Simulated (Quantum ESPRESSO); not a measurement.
# Bands by layer and vacuum level of monolayer T-CdBr2, part 3 of 4

Aim: the bands that angle-resolved photoemission would see on monolayer T-CdBr2, and the vacuum level. Spin–orbit coupling is left out of the bands unless a step names it.

Quantum ESPRESSO 7.5; DFT, PBEsol, plane waves, ultrasoft GBRV pseudopotentials, scalar-relativistic.

So far, gap on the k-mesh (eV): step 2 (the crystal that the slab is cut from) 2.72.

**4. Self-consistent run**

The self-consistent run comes first.

Input file scf.in:

```
&control
  calculation = 'scf'
  prefix = 'pes'
  outdir = './tmp'
  pseudo_dir = './pp'
  tprnfor = .true.
/
&system
  ibrav = 0
  nat = 3
  ntyp = 2
  ecutwfc = 40.0
  ecutrho = 200.0
  occupations = 'smearing'
  nbnd = 21
  smearing = 'fd'
  degauss = 0.00147
/
&electrons
  conv_thr = 1.8e-08
  mixing_beta = 0.3
  electron_maxstep = 120
  mixing_mode = 'local-TF'
/
ATOMIC_SPECIES
Br 79.9040 br_pbesol_v1.4.uspp.F.UPF
Cd 112.4140 cd_pbesol_v1.uspp.F.UPF
CELL_PARAMETERS angstrom
 3.949999880 0.000000000 0.000000000
 -1.974999940 3.420798650 0.000000000
 0.000000000 0.000000000 18.111665850
ATOMIC_POSITIONS crystal
Br 0.333333330 0.666666670 0.586076890
Cd 0.666666670 0.333333330 0.500000000
Br 0.000000000 0.000000000 0.413923110
K_POINTS automatic
12 12 1 0 0 0
```

Run with:

```
$ OMP_NUM_THREADS=1 mpirun -n 4 pw.x -nk 4 -in scf.in > scf.out
```

Log:

```text
[banner, memory and clock lines left out]
Program PWSCF v.7.5 starts

          URL

     Message from routine setup:
     using ibrav=0 with symmetry is DISCOURAGED, use correct ibrav instead

     G-vector sticks info

     bravais-lattice index     =            0
     lattice parameter (alat)  =       7.4644  a.u.
     unit-cell volume          =    1651.5039 (a.u.)^3
     number of atoms/cell      =            3
     number of atomic types    =            2
     number of electrons       =        26.00
     number of Kohn-Sham states=           21
     kinetic-energy cutoff     =      40.0000  Ry
     charge density cutoff     =     200.0000  Ry
     scf convergence threshold =      1.8E-08
     mixing beta               =       0.3000
     number of iterations used =            8  local-TF  mixing
     Exchange-correlation= SLA  PW   PSX  PSC
                           (   1   4  10   8   0   0   0)

     celldm(1)=   7.464418  celldm(2)=   0.000000  celldm(3)=   0.000000
     celldm(4)=   0.000000  celldm(5)=   0.000000  celldm(6)=   0.000000

     crystal axes: (cart. coord. in units of alat)
               a(1) = (   1.000000   0.000000   0.000000 )
               a(2) = (  -0.500000   0.866025   0.000000 )
               a(3) = (   0.000000   0.000000   4.585232 )

     reciprocal axes: (cart. coord. in units 2 pi/alat)
               b(1) = (  1.000000  0.577351 -0.000000 )
               b(2) = (  0.000000  1.154701  0.000000 )
               b(3) = (  0.000000 -0.000000  0.218091 )

     PseudoPot. # 1 for Br read from file:
     ./pp/br_pbesol_v1.4.uspp.F.UPF
     Pseudo is Ultrasoft + core correction, Zval =  7.0
     Generated by new atomic code, or converted to UPF format
     Using radial grid of  879 points,  6 beta functions with:
                l(1) =   0
                l(2) =   0
                l(3) =   1
                l(4) =   1
                l(5) =   2
                l(6) =   2
     Q(r) pseudized with  8 coefficients,  rinner =    1.200   1.200   1.200
                                                       1.200   1.200

     PseudoPot. # 2 for Cd read from file:
     ./pp/cd_pbesol_v1.uspp.F.UPF
     Pseudo is Ultrasoft + core correction, Zval = 12.0
     Generated by new atomic code, or converted to UPF format
     Using radial grid of  889 points,  6 beta functions with:
                l(1) =   0
                l(2) =   0
                l(3) =   1
                l(4) =   1
                l(5) =   2
                l(6) =   2
     Q(r) pseudized with  6 coefficients,  rinner =    1.000   1.000   1.000
                                                       1.000   1.000

     atomic species   valence    mass     pseudopotential
     Br                7.00    79.90400     Br( 1.00)
     Cd               12.00   112.41400     Cd( 1.00)

     12 Sym. Ops., with inversion, found ( 6 have fractional translation)

   Cartesian axes

     site n.     atom                  positions (alat units)
         1        Br     tau(   1) = (  -0.0000000   0.5773500   2.6872985  )
         2        Cd     tau(   2) = (   0.5000000   0.2886750   2.2926160  )
         3        Br     tau(   3) = (   0.0000000   0.0000000   1.8979335  )

     number of k points=    19  Fermi-Dirac smearing, width (Ry)=  0.0015
                       cart. coord. in units 2pi/alat
        k(    1) = (   0.0000000   0.0000000   0.0000000), wk =   0.0138889
        k(    2) = (   0.0000000   0.0962251   0.0000000), wk =   0.0833333
        k(    3) = (   0.0000000   0.1924502   0.0000000), wk =   0.0833333
        k(    4) = (   0.0000000   0.2886753   0.0000000), wk =   0.0833333
        k(    5) = (   0.0000000   0.3849004   0.0000000), wk =   0.0833333
        k(    6) = (   0.0000000   0.4811254   0.0000000), wk =   0.0833333
        k(    7) = (   0.0000000  -0.5773505   0.0000000), wk =   0.0416667
        k(    8) = (   0.0833333   0.1443376   0.0000000), wk =   0.0833333
        k(    9) = (   0.0833333   0.2405627   0.0000000), wk =   0.1666667
        k(   10) = (   0.0833333   0.3367878   0.0000000), wk =   0.1666667
        k(   11) = (   0.0833333   0.4330129   0.0000000), wk =   0.1666667
        k(   12) = (   0.0833333   0.5292380   0.0000000), wk =   0.1666667
        k(   13) = (   0.1666667   0.2886753   0.0000000), wk =   0.0833333
        k(   14) = (   0.1666667   0.3849004   0.0000000), wk =   0.1666667
        k(   15) = (   0.1666667   0.4811254   0.0000000), wk =   0.1666667
        k(   16) = (   0.1666667   0.5773505   0.0000000), wk =   0.0833333
        k(   17) = (   0.2500000   0.4330129   0.0000000), wk =   0.0833333
        k(   18) = (   0.2500000   0.5292380   0.0000000), wk =   0.1666667
        k(   19) = (   0.3333333   0.5773505   0.0000000), wk =   0.0277778

     Dense  grid:    78791 G-vectors     FFT dimensions: (  36,  36, 160)

     Smooth grid:    56333 G-vectors     FFT dimensions: (  36,  36, 144)

     Initial potential from superposition of free atoms

     starting charge      25.4999, renormalised to      26.0000

     negative rho (up, down):  2.134E-02 0.000E+00
     Starting wfcs are   17 randomized atomic wfcs +    4 random wfcs

     per-process dynamical memory:    65.3 Mb

     Self-consistent Calculation

     iteration #  1     ecut=    40.00 Ry     beta= 0.30
     Davidson diagonalization with overlap
     ethr =  1.00E-02,  avg # of iterations =  8.6

     Threshold (ethr) on eigenvalues was too large:
     Diagonalizing with lowered threshold

     Davidson diagonalization with overlap
     ethr =  9.16E-05,  avg # of iterations = 12.5

     negative rho (up, down):  2.085E-02 0.000E+00

     total energy              =    -195.69963956 Ry
     estimated scf accuracy    <       0.02758014 Ry

     iteration #  2     ecut=    40.00 Ry     beta= 0.30
     Davidson diagonalization with overlap
     ethr =  1.06E-04,  avg # of iterations =  1.1

     negative rho (up, down):  2.010E-02 0.000E+00

     total energy              =    -195.69146924 Ry
     estimated scf accuracy    <       0.01783191 Ry

     iteration #  3     ecut=    40.00 Ry     beta= 0.30
     Davidson diagonalization with overlap
     ethr =  6.86E-05,  avg # of iterations =  2.0

     negative rho (up, down):  2.081E-02 0.000E+00

     total energy              =    -195.69427793 Ry
     estimated scf accuracy    <       0.00045020 Ry

     iteration #  4     ecut=    40.00 Ry     beta= 0.30
     Davidson diagonalization with overlap
     ethr =  1.73E-06,  avg # of iterations = 14.8

     negative rho (up, down):  2.090E-02 0.000E+00

[...]
estimated scf accuracy    <       0.00000760 Ry

     iteration #  7     ecut=    40.00 Ry     beta= 0.30
     Davidson diagonalization with overlap
     ethr =  2.92E-08,  avg # of iterations =  9.2

     negative rho (up, down):  2.108E-02 0.000E+00

     total energy              =    -195.69465976 Ry
     estimated scf accuracy    <       0.00000475 Ry

     iteration #  8     ecut=    40.00 Ry     beta= 0.30
     Davidson diagonalization with overlap
     ethr =  1.83E-08,  avg # of iterations =  2.0

     negative rho (up, down):  2.113E-02 0.000E+00

     total energy              =    -195.69466176 Ry
     estimated scf accuracy    <       0.00000164 Ry

     iteration #  9     ecut=    40.00 Ry     beta= 0.30
     Davidson diagonalization with overlap
     ethr =  6.29E-09,  avg # of iterations =  4.3

     negative rho (up, down):  2.112E-02 0.000E+00

     total energy              =    -195.69466218 Ry
     estimated scf accuracy    <       0.00000124 Ry

     iteration # 10     ecut=    40.00 Ry     beta= 0.30
     Davidson diagonalization with overlap
     ethr =  4.78E-09,  avg # of iterations =  2.0

     negative rho (up, down):  2.116E-02 0.000E+00

     total energy              =    -195.69466209 Ry
     estimated scf accuracy    <       0.00000126 Ry

     iteration # 11     ecut=    40.00 Ry     beta= 0.30
     Davidson diagonalization with overlap
     ethr =  4.78E-09,  avg # of iterations =  1.1

     negative rho (up, down):  2.122E-02 0.000E+00

     total energy              =    -195.69466188 Ry
     estimated scf accuracy    <       0.00000061 Ry

     iteration # 12     ecut=    40.00 Ry     beta= 0.30
     Davidson diagonalization with overlap
     ethr =  2.35E-09,  avg # of iterations =  2.6

     negative rho (up, down):  2.121E-02 0.000E+00

     total energy              =    -195.69466201 Ry
     estimated scf accuracy    <       0.00000015 Ry

     iteration # 13     ecut=    40.00 Ry     beta= 0.30
     Davidson diagonalization with overlap
     ethr =  5.91E-10,  avg # of iterations =  5.3

     negative rho (up, down):  2.122E-02 0.000E+00

     total energy              =    -195.69466202 Ry
     estimated scf accuracy    <       0.00000019 Ry

     iteration # 14     ecut=    40.00 Ry     beta= 0.30
     Davidson diagonalization with overlap
     ethr =  5.91E-10,  avg # of iterations =  2.2

     negative rho (up, down):  2.123E-02 0.000E+00

     total energy              =    -195.69466202 Ry
     estimated scf accuracy    <       0.00000004 Ry

     iteration # 15     ecut=    40.00 Ry     beta= 0.30
     Davidson diagonalization with overlap
     ethr =  1.60E-10,  avg # of iterations =  6.3

     negative rho (up, down):  2.122E-02 0.000E+00

     End of self-consistent calculation

          k = 0.0000 0.0000 0.0000 (  7083 PWs)   bands (ev):

   -17.2441 -16.7714 -10.3503 -10.3503 -10.2004 -10.0190 -10.0190  -6.6243
    -4.2784  -3.9071  -3.9071  -3.4308  -3.4308  -0.1091   1.7914   3.2334
     3.4367   4.3547   4.6987   4.6987   5.4232

          k = 0.0000 0.0962 0.0000 (  7087 PWs)   bands (ev):

   -17.2148 -16.7646 -10.3394 -10.3361 -10.1859 -10.0246 -10.0195  -6.6319
    -4.2535  -4.1373  -3.9791  -3.6350  -3.4409   0.1237   2.0878   3.2885
     3.5090   4.1418   4.7239   4.8147   5.4651

          k = 0.0000 0.1925 0.0000 (  7109 PWs)   bands (ev):

   -17.1329 -16.7461 -10.3130 -10.2965 -10.1448 -10.0395 -10.0164  -6.6669
    -4.6898  -4.1901  -4.1690  -4.0524  -3.4687   0.5894   2.6394   3.3937
     3.7177   3.9617   4.9176   5.0834   5.5791

          k = 0.0000 0.2887 0.0000 (  7081 PWs)   bands (ev):

   -17.0153 -16.7219 -10.2876 -10.2463 -10.0812 -10.0571  -9.9987  -6.7564
    -5.2848  -4.5794  -4.4152  -3.9884  -3.5060   0.8370   2.6613   3.8868
     4.0405   4.3928   5.2009   5.3046   5.5983

          k = 0.0000 0.3849 0.0000 (  7073 PWs)   bands (ev):

   -16.8887 -16.7010 -10.2763 -10.2184 -10.0636  -9.9976  -9.9635  -6.8993
    -5.8272  -4.8416  -4.6498  -3.8685  -3.5422   0.6847   2.6325   4.3197
     4.4734   5.0530   5.2855   5.3515   5.5913

          k = 0.0000 0.4811 0.0000 (  7063 PWs)   bands (ev):

   -16.7831 -16.6946 -10.2759 -10.2235 -10.0567  -9.9273  -9.9147  -7.0311
    -6.2187  -4.9310  -4.8161  -3.7900  -3.5681   0.4433   2.6020   4.4522
     4.8152   5.3044   5.3088   5.7539   6.2107

          k = 0.0000-0.5774 0.0000 (  7034 PWs)   bands (ev):

   -16.7253 -16.7104 -10.2771 -10.2308 -10.0522  -9.9122  -9.8783  -7.0827
    -6.3635  -4.9449  -4.8760  -3.7647  -3.5774   0.3440   2.5780   4.5715
     4.6213   5.2757   6.1297   6.1539   6.3978

          k = 0.0833 0.1443 0.0000 (  7099 PWs)   bands (ev):

   -17.1592 -16.7519 -10.3215 -10.3075 -10.1590 -10.0338 -10.0189  -6.6530
    -4.4505  -4.3165  -4.1753  -3.7651  -3.5408   0.4723   2.5694   3.3286
     3.6495   3.9157   4.8547   4.9667   5.5973

          k = 0.0833 0.2406 0.0000 (  7082 PWs)   bands (ev):

[...]
3.9230   4.0791   5.0806   5.1104   5.8371

          k = 0.0833 0.3368 0.0000 (  7075 PWs)   bands (ev):

[...]
4.2813   4.6459   5.2295   5.3948   5.5457

          k = 0.0833 0.4330 0.0000 (  7064 PWs)   bands (ev):

[...]
4.7469   5.0771   5.2349   5.5984   5.9185

          k = 0.0833 0.5292 0.0000 (  7037 PWs)   bands (ev):

[...]
4.7882   5.0345   5.7864   6.2072   6.5933

          k = 0.1667 0.2887 0.0000 (  7055 PWs)   bands (ev):

[...]
4.3206   4.3952   5.1778   5.3242   5.6932

          k = 0.1667 0.3849 0.0000 (  7047 PWs)   bands (ev):

[...]
4.7506   4.9216   5.4356   5.5524   5.7436

          k = 0.1667 0.4811 0.0000 (  7034 PWs)   bands (ev):

[...]
5.0472   5.1194   5.6361   6.0502   6.3310

          k = 0.1667 0.5774 0.0000 (  7014 PWs)   bands (ev):

   -16.7014 -16.6992 -10.2328 -10.1727 -10.0473  -9.9506  -9.9210  -7.0379
    -6.1607  -5.3178  -5.0275  -3.8991  -3.7641   0.7500   3.2994   4.4236
     4.9766   5.1418   6.2181   6.2743   6.6728

          k = 0.2500 0.4330 0.0000 (  7034 PWs)   bands (ev):

   -16.7583 -16.6793 -10.2282 -10.1305 -10.0338 -10.0276  -9.9471  -6.9731
    -5.8564  -5.5275  -4.9028  -4.0886  -3.7180   0.9860   3.8289   3.8495
     5.1871   5.2948   5.9231   5.9741   6.0740

          k = 0.2500 0.5292 0.0000 (  7024 PWs)   bands (ev):

   -16.7017 -16.6785 -10.1929 -10.1288 -10.0373  -9.9952  -9.9554  -6.9992
    -5.9231  -5.6111  -5.1896  -4.0081  -3.7921   0.9665   3.7826   4.0827
     5.3964   5.6273   6.1059   6.2649   6.6437

          k = 0.3333 0.5774 0.0000 (  7008 PWs)   bands (ev):

   -16.6796 -16.6796 -10.1396 -10.1396 -10.0147 -10.0147  -9.9819  -6.9875
    -5.7425  -5.7425  -5.4380  -3.9108  -3.9108   1.0204   3.9849   3.9849
     5.7025   5.8959   6.3085   6.3085   6.4635

     the Fermi energy is    -2.2460 ev

!    total energy              =    -195.69466204 Ry
     estimated scf accuracy    <          3.5E-09 Ry
     smearing contrib. (-TS)   =       0.00000000 Ry
     internal energy E=F+TS    =    -195.69466204 Ry

     The total energy is F=E-TS. E is the sum of the following terms:
     one-electron contribution =    -611.43965889 Ry
     hartree contribution      =     315.69193350 Ry
     xc contribution           =     -78.42864582 Ry
     ewald contribution        =     178.48170917 Ry

     convergence has been achieved in  15 iterations

     negative rho (up, down):  2.122E-02 0.000E+00

     Forces acting on atoms (cartesian axes, Ry/au):

     atom    1 type  1   force =     0.00000000    0.00000000    0.00240080
     atom    2 type  2   force =     0.00000000    0.00000000    0.00000000
     atom    3 type  1   force =     0.00000000   -0.00000000   -0.00240080

     Total force =     0.003395     Total SCF correction =     0.000039

     XML data file, charge density, pseudopotentials, collected wavefunctions

                                        0.00s GPU  (     472 calls)
```

It took 1.7 min on 4 MPI ranks of Intel Xeon at 2.50GHz (Skylake/Cascade Lake), shared host.

This step gave:

```
free energy       : -2662.5615 eV
Fermi energy      : -2.246 eV
gap on the k-mesh : 3.322 eV
```

**5. Planar potential and vacuum level**

pp.x writes the bare plus Hartree potential and average.x takes its planar mean, whose flat part in the vacuum is the vacuum level.

Input file pp.in:

```
&inputpp
  prefix = 'pes'
  outdir = './tmp'
  filplot = 'v.dat'
  plot_num = 11
/
```

Input file average.in:

```
1
v.dat
1.0
400
3
3.779
```

Run with:

```
$ OMP_NUM_THREADS=1 pp.x -in pp.in > pp.out
$ OMP_NUM_THREADS=1 average.x < average.in > average.out
```

Log:

```text
[banner, memory and clock lines left out]
Program POST-PROC v.7.5 starts

          URL

     ./tmp/pes.save/

     IMPORTANT: XC functional enforced from input :
     Exchange-correlation= PBESOL
                           (   1   4  10   8   0   0   0)
     Any further DFT definition will be discarded
     Please, verify this is what you really want

     G-vector sticks info

     negative rho (up, down):  2.122E-02 0.000E+00

     Calling punch_plot, plot_num =  11
     Writing data to file  v.dat
     Message from routine chdens:
     namelist plot not found or invalid, exiting
```

Elapsed: 5.9 s, on 1 MPI rank.

This step gave:

```
ionisation potential, upper face                                    : 7.147 eV
upper vacuum level less the lowest empty level (Kohn–Sham affinity) : 3.825 eV
ionisation potential, lower face                                    : 7.147 eV
```

From the valence-band maximum. Planar mean, electrostatic potential against z:

```tsv
z (Å)	planar mean, electrostatic potential (eV)
0.0	7.15
0.5	7.15
1.0	7.15
1.5	7.15
2.0	7.15
2.5	7.15
3.0	7.15
3.5	7.15
4.0	7.15
4.5	7.14
5.0	7.13
5.5	7.08
6.0	6.80
6.5	5.39
7.0	1.90
7.5	8.78
8.0	-0.435
8.5	-2.18
9.0	-4.65
9.5	-2.87
10.0	-1.35
10.5	7.86
11.0	3.37
11.5	4.65
12.0	6.64
12.5	7.05
13.0	7.13
13.5	7.14
14.0	7.15
14.5	7.15
15.0	7.15
15.5	7.15
16.0	7.15
16.5	7.15
17.0	7.15
17.5	7.15
18.0	7.15
```

(Continued in part 4 of 4.)

[Logs are printed without paths, hosts, clocks, repeated set-up lines and the standing remarks that a program may print on its own settings, such as how far it seeks lower states.]

[Hosts, paths, dates, database ids (printed as entryN), source tags and the programs' standing remarks are cut or masked in the printed files.]

[Maps of the electrostatic potential energy from the unnamed code leave out the sawtooth potential of an applied field or a dipole correction, so their vacuum need not be flat; work functions include it.]
